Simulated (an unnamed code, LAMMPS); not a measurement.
# Amorphous Si0.7Ge0.3 (120 atoms) in motion

Wanted: a short trajectory of amorphous Si0.7Ge0.3 (120 atoms) with its pair distributions.

Calculated with the unnamed code; Kohn-Sham DFT, PBE, PAW (set soft_2), plane waves.

Most raw output is cut from this account.

## Step 1: The starting structure

The cell holds 120 atoms: 84 Si and 36 Ge. Cell: a = 13.770 Å, b = 13.770 Å, c = 13.770 Å, α = 90.0°, β = 90.0°, γ = 90.0°. 120 atoms (84 Si, 36 Ge) placed at random at 3.16 g/cm³, melted at 3500 K for 10 ps at fixed volume with the Tersoff potential (Tersoff, Phys. Rev. B 39, 5566 (1989)). Quenched from 3500 K to 700 K at 30 K/ps and fixed volume, held 5 ps, then minimised at fixed cell.

Limits known from the start: The quench rate of 30 K/ps is many orders above laboratory rates, so the cell is likely richer in defects and strain than a real sample. The starting topology of bonds comes from the classical model. Only the Γ point is sampled, in a cell whose shortest periodic width is 14 Å.

## Step 2: The classical run that made the cell

A classical potential supplies the starting structure, since it reaches far longer times than DFT.

This step: classical MD, Tersoff potential (Tersoff, Phys. Rev. B 39, 5566 (1989)) (LAMMPS 22 Jul 2025 - Update 4).

The input, in.lmp:

```
# melt-quench of Si84Ge36
units metal
atom_style atomic
boundary p p p
region box block 0 13.7704 0 13.7704 0 13.7704
create_box 2 box
mass 1 28.0850   # Si
mass 2 72.6300   # Ge
create_atoms 1 random 84 413304 NULL overlap 2.01 maxtry 2000
create_atoms 2 random 36 413311 NULL overlap 2.01 maxtry 2000
pair_style tersoff
pair_coeff * * SiCGe.tersoff Si(D) Ge
neigh_modify delay 0 every 1 check yes
thermo_style custom step time temp pe press density
thermo_modify norm yes
timestep 0.001
thermo 100
min_style cg
minimize 1e-4 1e-4 200 2000
reset_timestep 0
velocity all create 3500 413305 mom yes dist gaussian
fix lim all nve/limit 0.05
fix lan all langevin 3500 3500 0.1 413306 zero yes
thermo 500
run 1000 post no
unfix lim
unfix lan
thermo 1666
fix md all nvt temp 3500 3500 0.1
run 10000 post no
unfix md
thermo 9333
fix md all nvt temp 3500 700 0.1
run 93333 post no
unfix md
thermo 2500
fix md all nvt temp 700 700 0.1
run 5000 post no
unfix md
thermo 100
min_style cg
minimize 0 1e-3 2000 20000
write_dump all custom glass.dump id type xs ys zs modify sort id
```

On the command line:

```
lmp -in in.lmp -log none -nocite
```

## Step 3: Single point at the start

The forces at the start show how far the geometry lies from a minimum of this functional.

The input, input.yaml:

```yaml
crystal:
  lattice:
    - [13.7704, 0.0, 0.0]
    - [0.0, 13.7704, 0.0]
    - [0.0, 0.0, 13.7704]
  atoms:
    - { symbol: Si, position: [0.05453, 0.99024, 0.8669] }
    - { symbol: Si, position: [0.8206, 0.35062, 0.49745] }
    - { symbol: Si, position: [0.28681, 0.93604, 0.99205] }
    - { symbol: Si, position: [0.57568, 0.49871, 0.00953] }
    - { symbol: Si, position: [0.11395, 0.7668, 0.31196] }
    - { symbol: Si, position: [0.39453, 0.80701, 0.23299] }
    - { symbol: Si, position: [0.79742, 0.6096, 0.66827] }
    - { symbol: Si, position: [0.59475, 0.64174, 0.81831] }
    - { symbol: Si, position: [0.39476, 0.33071, 0.12464] }
    - { symbol: Si, position: [0.77474, 0.99572, 0.94819] }
    - { symbol: Si, position: [0.57478, 0.73165, 0.35605] }
    - { symbol: Si, position: [0.07029, 0.58068, 0.09918] }
    - { symbol: Si, position: [0.69948, 0.47392, 0.44733] }
    - { symbol: Si, position: [0.61767, 0.47204, 0.84732] }
    - { symbol: Si, position: [0.24771, 0.92747, 0.44703] }
    - { symbol: Si, position: [0.49417, 0.38127, 0.7687] }
    - { symbol: Si, position: [0.40837, 0.46259, 0.01841] }
    - { symbol: Si, position: [0.8941, 0.30031, 0.35029] }
    - { symbol: Si, position: [0.1932, 0.75691, 0.46554] }
    - { symbol: Si, position: [0.7514, 0.71645, 0.79013] }
    - { symbol: Si, position: [0.21972, 0.01771, 0.29319] }
    - { symbol: Si, position: [0.43996, 0.6254, 0.73888] }
    - { symbol: Si, position: [0.71642, 0.62652, 0.35173] }
    - { symbol: Si, position: [0.82577, 0.2947, 0.97556] }
    - { symbol: Si, position: [0.82534, 0.145, 0.87432] }
    - { symbol: Si, position: [0.84038, 0.17301, 0.11354] }
    - { symbol: Si, position: [0.48383, 0.12885, 0.30031] }
    - { symbol: Si, position: [0.22839, 0.85851, 0.22431] }
    - { symbol: Si, position: [0.87754, 0.87808, 0.02472] }
    - { symbol: Si, position: [0.3972, 0.99065, 0.50908] }
    - { symbol: Si, position: [0.43083, 0.73216, 0.6083] }
    - { symbol: Si, position: [0.87835, 0.74818, 0.91097] }
    - { symbol: Si, position: [0.2739, 0.22087, 0.06288] }
    - { symbol: Si, position: [0.78933, 0.19639, 0.58208] }
    - { symbol: Si, position: [0.29504, 0.54393, 0.7986] }
    - { symbol: Si, position: [0.24358, 0.14104, 0.629] }
    - { symbol: Si, position: [0.66628, 0.90772, 0.85483] }
    - { symbol: Si, position: [0.87599, 0.48223, 0.74558] }
    - { symbol: Si, position: [0.43605, 0.73366, 0.08608] }
    - { symbol: Si, position: [0.82382, 0.82203, 0.17973] }
    - { symbol: Si, position: [0.18322, 0.67681, 0.01798] }
    - { symbol: Si, position: [0.94111, 0.41608, 0.60368] }
    - { symbol: Si, position: [0.12244, 0.60743, 0.25853] }
    - { symbol: Si, position: [0.70983, 0.94761, 0.22358] }
    - { symbol: Si, position: [0.00552, 0.10943, 0.13225] }
    - { symbol: Si, position: [0.70835, 0.05925, 0.08839] }
    - { symbol: Si, position: [0.76273, 0.38311, 0.82574] }
    - { symbol: Si, position: [0.81132, 0.51368, 0.1213] }
    - { symbol: Si, position: [0.32814, 0.6029, 0.07724] }
    - { symbol: Si, position: [0.99244, 0.51822, 0.8676] }
    - { symbol: Si, position: [0.49905, 0.94779, 0.82445] }
    - { symbol: Si, position: [0.53372, 0.00648, 0.40794] }
    - { symbol: Si, position: [0.18497, 0.38612, 0.47158] }
    - { symbol: Si, position: [0.08951, 0.3663, 0.68561] }
    - { symbol: Si, position: [0.67274, 0.06423, 0.50474] }
    - { symbol: Si, position: [0.54914, 0.89345, 0.27405] }
    - { symbol: Si, position: [0.42825, 0.84729, 0.95283] }
    - { symbol: Si, position: [0.35315, 0.40043, 0.86929] }
    - { symbol: Si, position: [0.55528, 0.12281, 0.02856] }
    - { symbol: Si, position: [0.32996, 0.3893, 0.27292] }
    - { symbol: Si, position: [0.77484, 0.04137, 0.3578] }
    - { symbol: Si, position: [0.78252, 0.19421, 0.27707] }
    - { symbol: Si, position: [0.31606, 0.15673, 0.3442] }
    - { symbol: Si, position: [0.53975, 0.16312, 0.57873] }
    - { symbol: Si, position: [0.0293, 0.95971, 0.03619] }
    - { symbol: Si, position: [0.3306, 0.48386, 0.53523] }
    - { symbol: Si, position: [0.98678, 0.55052, 0.34408] }
    - { symbol: Si, position: [0.98464, 0.36659, 0.95054] }
    - { symbol: Si, position: [0.19852, 0.28605, 0.31868] }
    - { symbol: Si, position: [0.47809, 0.11297, 0.86077] }
    - { symbol: Si, position: [0.48297, 0.49174, 0.63614] }
    - { symbol: Si, position: [0.70026, 0.39047, 0.06172] }
    - { symbol: Si, position: [0.58829, 0.77106, 0.93166] }
    - { symbol: Si, position: [0.90532, 0.85978, 0.64913] }
    - { symbol: Si, position: [0.30638, 0.13545, 0.7999] }
    - { symbol: Si, position: [0.22425, 0.99307, 0.84697] }
    - { symbol: Si, position: [0.94448, 0.81716, 0.30954] }
    - { symbol: Si, position: [0.16424, 0.84529, 0.06551] }
    [... 36 atom lines left out ...]
    - { symbol: Ge, position: [0.57146, 0.3758, 0.38322] }
    - { symbol: Ge, position: [0.91634, 0.69978, 0.57313] }
    - { symbol: Ge, position: [0.43378, 0.90168, 0.66085] }
    - { symbol: Ge, position: [0.58645, 0.73672, 0.52836] }
    - { symbol: Ge, position: [0.10853, 0.23968, 0.56473] }
    - { symbol: Ge, position: [0.47512, 0.02936, 0.15726] }
kpoints:
  mp_grid: { grid: [1, 1, 1] }
hamiltonian:
  xc: pbe
scf:
  occupations: { method: fermi_dirac, width: 0.025 }
output:
  forces: true
  stress: true
```

On the command line:

```
dft run input.yaml --threads 4 --pin off --max-ram 15872MiB --backend cpu --events-out ev --progress --plain --runs-dir out
```

The job ended after 40 s (4 threads of Arm Neoverse V2, shared host; peak memory 3.7 GiB; 2.4 min of CPU time).

Read from the output:

```yaml
free_energy: -207995.7718 eV
free_energy_per_atom: -1733.2981 eV/atom
scf_cycles: 11
pressure: -0.4985 GPa
r_m_s_force_component: 0.2196 eV/Å
longest_force: 0.8442 eV/Å
fermi_energy: 6.589 eV
```

The r.m.s. force component of 0.22 eV/Å and the pressure of -0.50 GPa set the starting point.

Neighbours are counted within 2.83 Å (Si-Si), 2.88 Å (Si-Ge), 2.93 Å (Ge-Ge).

Length of the force by element and coordination:

```tsv
element	coordination	atoms	mean length of the force (eV/Å)	spread	least	most
Ge	all	36	0.358	0.156	0.103	0.717
Ge	3	1	0.356	0	0.356	0.356
Ge	4	31	0.347	0.163	0.103	0.717
Ge	5	4	0.445	0.0713	0.361	0.540
Si	all	84	0.338	0.164	0.0406	0.844
Si	3	1	0.844	0	0.844	0.844
Si	4	77	0.324	0.15	0.0406	0.745
Si	5	6	0.433	0.183	0.169	0.769
```

## Step 4: Dynamics at 300 K

A Langevin thermostat couples each atom to a heat bath, at the price of damped dynamics. The time step is 2.0 fs.

Edit input.yaml of step 3 so:

```diff
@@ -16 +16,8 @@
   stress: true
+md:
+  timestep: 2.0
+  n_steps: 130
+  ensemble: nvt_langevin
+  temperature: 300
+  initial_velocities: maxwell_boltzmann
+  seed: 4467
```

Wall time 54 min (4 threads); peak memory 4.1 GiB.

The program notes that the SCF threshold is loose for the stress and it switched symmetry off.

The trajectory, sampled:

```tsv
time (fs)	T (K)	potential (meV/atom)
0.0	298	0.0
18.0	206	16.2
34.0	225	17.9
52.0	243	14.9
70.0	290	13.0
86.0	300	13.9
104.0	299	13.2
122.0	309	12.6
138.0	329	7.8
156.0	357	7.7
174.0	329	13.5
190.0	313	12.7
208.0	290	13.7
226.0	299	14.9
242.0	316	12.6
260.0	296	10.6
```

Mean square displacement from the first frame to the last: Si 0.11 Å², Ge 0.11 Å².

Mean square displacement against time lag:

```tsv
time lag (fs)	Ge (Å²)	Si (Å²)
2.0	4.2e-5	1.0e-4
6.0	3.8e-4	8.8e-4
12.0	0.00147	0.00337
18.0	0.00320	0.00710
28.0	0.00727	0.0150
34.0	0.0103	0.0199
38.0	0.0125	0.0232
44.0	0.0160	0.0277
50.0	0.0198	0.0317
54.0	0.0224	0.0342
60.0	0.0265	0.0375
70.0	0.0335	0.0427
76.0	0.0378	0.0458
82.0	0.0422	0.0490
86.0	0.0452	0.0513
92.0	0.0497	0.0547
98.0	0.0543	0.0583
102.0	0.0574	0.0606
114.0	0.0667	0.0676
118.0	0.0698	0.0697
124.0	0.0745	0.0728
130.0	0.0791	0.0755
```

Over the second half of 260 fs the temperature averages 316 K, falling from about 343 to 306 K (means over the first and last quarter of that half). From first frame to last Si has the largest mean square displacement, 0.11 Å² at the end; the farthest move is 1.19 Å. The count of bonds goes from 244 in the first frame to 242 in the last, by one set of cutoffs: 7 pairs passed out of them and 5 came within. The run spans 0.26 ps, too short for its means to be equilibrium values.

## Step 5: Local order late in the run

The g(r) is a mean over the second half; what follows it is taken at the last frame.

Bonds before and after, by the cutoffs listed below:

```tsv
pair	bonds before	bonds after	mean before (Å)	mean after (Å)	spread before (Å)	spread after (Å)
Si-Si	124	123	2.408	2.399	0.062	0.092
Si-Ge	93	93	2.453	2.475	0.060	0.103
Ge-Ge	27	26	2.524	2.567	0.100	0.123
```

Density 3.16 g/cm³, 21.76 Å³ an atom.

Mean of 15 frames. g(r), total and by pair (bins of 0.2 Å):

```tsv
r (Å)	total	Si-Si	Si-Ge	Ge-Ge
2.20	0.37	0.70	0.06	0.00
2.40	4.21	4.96	3.65	2.77
2.60	1.15	0.54	1.43	3.14
2.80	0.13	0.10	0.08	0.57
3.00	0.12	0.14	0.06	0.24
3.20	0.20	0.22	0.16	0.24
3.40	0.65	0.72	0.55	0.71
3.60	1.17	1.19	1.19	0.90
3.80	1.84	1.96	1.83	1.32
4.00	1.74	1.52	2.07	1.29
4.20	1.32	1.23	1.47	1.11
4.40	1.05	0.88	1.28	0.94
4.60	0.84	0.79	0.92	0.68
4.80	0.76	0.76	0.83	0.43
5.00	0.74	0.79	0.71	0.66
5.20	0.77	0.67	0.81	1.09
5.40	0.94	0.92	0.96	0.91
5.60	1.14	1.18	1.12	1.03
5.80	1.14	1.19	1.10	1.08
6.00	1.08	1.08	1.09	1.04
6.20	0.96	0.94	0.98	1.02
6.40	0.88	0.85	0.88	1.00
6.60	0.91	0.88	0.93	1.03
6.80	0.95	0.93	0.96	1.01
```

Bonds by pair of elements; cutoffs follow the first minimum of g(r), held within bounds set by covalent radii, and pairs that aren't listed don't count as bonded:

```tsv
pair A-B	cutoff (Å)	bonds	mean length (Å)	spread (Å)	shortest (Å)	B about A	A about B
Si-Si	2.88	123	2.40	0.092	2.19	2.93	2.93
Si-Ge	3.02	93	2.48	0.103	2.27	1.11	2.58
Ge-Ge	3.08	26	2.57	0.123	2.41	1.44	1.44
```

How many atoms have how many bonded neighbours:

```tsv
element	mean	3	4	5
Ge	4.03	3	29	4
Si	4.04	0	81	3
```

Bond angles (no mean is given where the spread exceeds 20°):

```tsv
angle	count	mean (°)	spread (°)
Si-Si-Si	272	108	14.4
Ge-Si-Si	207	108	14.5
Ge-Ge-Si	110	108	13.3
Si-Ge-Si	88	108	17.4
Ge-Si-Ge	37	105	14.2
```

Bond length by coordination (bonds to H left out):

```tsv
element	coordination	atoms	mean bond length (Å)
Ge	3	3	2.43
Ge	4	29	2.50
Ge	5	4	2.62
Si	4	81	2.42
Si	5	3	2.49
```

Rings of the network by King's shortest-path rule, up to 12 atoms, one path for each pair of neighbours; H, halogens, alkali and alkaline-earth atoms are left out, and the last column divides by all other atoms, bonded or not:

```tsv
ring size (atoms)	rings	per network atom
3	3	0.025
4	9	0.075
5	61	0.508
6	81	0.675
7	56	0.467
8	9	0.075
```

For some of the pairs, g(r) has its first main peak near 2.4 Å (Si-Si), 2.4 Å (Si-Ge) and 2.5 Å (Ge-Ge). By these cutoffs 81 % of Ge atoms have 4 and 96 % of Si atoms have 4 bonded neighbours. The Si-Si-Si angle averages 108° with a spread of 14°. Rings of 6 atoms are the most common (37 % of those counted); sizes run from 3 to 8.

(Continued in part 2 of 2.)

[Logs are printed without paths, hosts, clocks, repeated set-up lines and the standing remarks that a program may print on its own settings, such as how far it seeks lower states.]

[Hosts, paths, dates, database ids (printed as entryN), source tags and the programs' standing remarks are cut or masked in the printed files.]
